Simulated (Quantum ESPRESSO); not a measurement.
# Calculated records

## NaCl (Fm-3m): modes at Γ and the response to a field

Symmetry: Fm-3m, No. 225, cubic system. Conventional cell: a = 5.466 Å, b = 5.466 Å, c = 5.466 Å, α = 90.00°, β = 90.00°, γ = 90.00°. Nearest to Na lie 6 Cl at 2.73 Å. Nearest to Cl lie 6 Na at 2.73 Å. Farther neighbours and most contacts between anions are not listed.

```xyz
2
Lattice="0.0000 2.7331 2.7331 2.7331 0.0000 2.7331 2.7331 2.7331 0.0000" Properties=species:S:1:pos:R:3 pbc="T T T"
Na    0.0000    0.0000    0.0000
Cl    2.7331    2.7331    2.7331
```

| Property | Result |
| --- | --- |
| method | DFT LDA, scalar-relativistic, plane waves, PseudoDojo norm-conserving pseudopotentials |
| program | Quantum ESPRESSO 7.5 |
| settings of one run | cutoff 88 Ry, 6×6×6 k-mesh, fixed occupations, response threshold 1.00e-18, field response on, q point (0, 0, 0) |
| notes | The database entry behind the starting cell differs from later determinations by our own check (an axis about 0.4 % short against later determinations). Left out of this account: PBE with PseudoDojo NC, since it is gradient-corrected and no frozen-mode check or second program bears its response out; PBEsol with PseudoDojo NC, since it is gradient-corrected and no frozen-mode check or second program bears its response out. What is said of the levels holds for those shown. These are harmonic frequencies at zero temperature: anharmonic shifts and linewidths and thermal expansion are left out. |
| space group after relaxation | Fm-3m |
| volume per atom | 20.4 Å³ |
| gap on the k-mesh | 5.07 eV |
| highest optical zone-centre mode (no LO-TO term) | 188.4 cm⁻¹ |
| highest mode moved by the LO-TO term | 269.7 cm⁻¹ |
| mean high-frequency dielectric constant | 2.68 |
| largest Born charge in size (third of the trace) | 1.08 e |
| mean static dielectric constant | 5.49 |
| imaginary optical modes at the zone centre (no q mesh in this session) | none |

At the LDA level the optical modes of NaCl (Fm-3m) at the zone centre (no LO-TO term) lie at 188 cm⁻¹. Along the directions run, the highest mode that the macroscopic field moves lies at 270 cm⁻¹.

Measured cost of this study's runs, whether or not they are used above (LDA, NaCl, 2 atoms, k-mesh 6×6×6), on shared hosts:

| program | run | cutoff | hardware | runs | wall time |
| --- | --- | --- | --- | --- | --- |
| Quantum ESPRESSO's pw.x | SCF | 88 Ry | 4 MPI ranks of Intel Xeon at 2.70GHz | 2 | 4 to 6.2 s each |
| Quantum ESPRESSO's pw.x | cell relaxation | 106 Ry | 4 MPI ranks of Intel Xeon at 2.70GHz | 1 | 41 s |
| Quantum ESPRESSO's ph.x | phonons by linear response | 88 Ry | 4 MPI ranks of Intel Xeon at 2.70GHz | 1 | 2 min |
| Quantum ESPRESSO's dynmat.x | zone-centre modes, IR and Raman | 88 Ry | 1 thread of Intel Xeon at 2.70GHz | 2 | 0.73 to 0.76 s each |

Each time is that of one step. Some steps read the files of earlier runs, which need not all be listed here.

[Host names and launcher messages were left out of these logs when they were recorded.]

[Logs are printed without paths, hosts, clocks, repeated set-up lines and the standing remarks that a program may print on its own settings, such as how far it seeks lower states.]

[Hosts, paths, dates, database ids (printed as entryN), source tags and the programs' standing remarks are cut or masked in the printed files.]
